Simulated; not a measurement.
# ZnS: lattice thermal conductivity, RTA xx against temperature, fitted and tested on a withheld row

The database entry behind the starting cell differs from later determinations by our own check (about 0.1 % short), so it need not match the best structure at ambient conditions.

System: ZnS, 1 Zn and 1 S in the cell, space group F-43m. Cell as run: a = 3.811, b = 3.811, c = 3.811 Å, angles 60.0, 60.0, 60.0°, 2 atoms. From the study “Heat carried by phonons in ZnS (F-43m)”.

Method: DFT r2SCAN, scalar-relativistic, plane waves, PAW. Settings shared by all rows: cutoff 500 eV, 6×6×6 k-mesh, fixed occupations, third order supercell 3×3×3, pair cutoff 4.618 Å, distances inside cutoff 3, atoms in the supercell 54, q-mesh of the transport sums 19×19×19, isotopes natural, dipole term asked on, 6×6×6 q-mesh. The program's warnings: phonon interpolation lacks quadrupole term and rigid motions undeclared. A measured thermal conductivity near room temperature is 27 W/m/K (arXiv:1611.05714); the calculated 43.0 W/m/K differs by +59 %. Four-phonon, defect and boundary scattering, which are left out, would lower the calculated value; thermal expansion is left out too. The conductivities include the coherence part between close branches; the shares for grains, isotopes, branches and paths are of the relaxation-time populations alone. Cubic couplings among atoms farther apart than the pair cutoff are dropped, and neither the cutoff nor the q-mesh was shown to be converged here.

Computed values, one withheld:

```csv
temperature (K),"lattice thermal conductivity, RTA xx (W/m/K)"
100,159.9
150,91.3
200,64.8
300,42.2
400,31.8
500,25.7
600,?
800,16.5
```

Q: What lattice thermal conductivity, RTA xx should the row at temperature = 600 K hold? Fit a suitable law to the other rows.

**Law.** When phonons scatter mainly on other phonons, their number grows with T and κ falls roughly as 1/T at high temperature, a straight line of ln κ against ln T. Only rows from 300 K up are used. In symbols, ln κ = c0 + c1 ln T, with lattice thermal conductivity, RTA xx in W/m/K.

**Fit.** Least squares on 4 rows: the means are 6.14863 for ln T and 3.31295 for ln κ; the sums about the means are Sxx = 0.514179 and Sxy = -0.491547. So c1 = Sxy/Sxx = -0.95598 and c0 = 3.31295 − c1 × 6.14863 = 9.1909.

```csv
temperature (K),ln T,ln κ,computed,fit,computed − fit
300,5.7038,3.7424,42.2,42.02,0.18
400,5.9915,3.4595,31.8,31.92,-0.12
500,6.2146,3.2465,25.7,25.79,-0.09
800,6.6846,2.8034,16.5,16.45,0.05
```

The exponent is c1 = -0.956, against −1 for the simple law.

**Prediction.** At temperature = 600 K, ln T = 6.3969, the fit gives ln κ = 3.0756, so the law predicts 21.66 W/m/K. The computed value is 21.7 W/m/K, within one unit of its last digit of the prediction. The row lies between fitted rows, so this is an interpolation.

Measured cost: 3.4 min on 1 × NVIDIA GB200 with 18 threads of Arm Neoverse V2, shared host (finite-displacement phonons and thermal conductivity, r2SCAN, ZnS, 2 atoms in the unit cell, k-mesh 6×6×6, cutoff 500 eV, q-mesh 6×6×6, third-order supercell 3×3×3, dense mesh 19×19×19).

[Logs are printed without paths, hosts, clocks, repeated set-up lines and the standing remarks that a program may print on its own settings, such as how far it seeks lower states.]

[Hosts, paths, dates, database ids (printed as entryN), source tags and the programs' standing remarks are cut or masked in the printed files.]

[A step with changed settings may run another functional than the one named; its input shows which.]
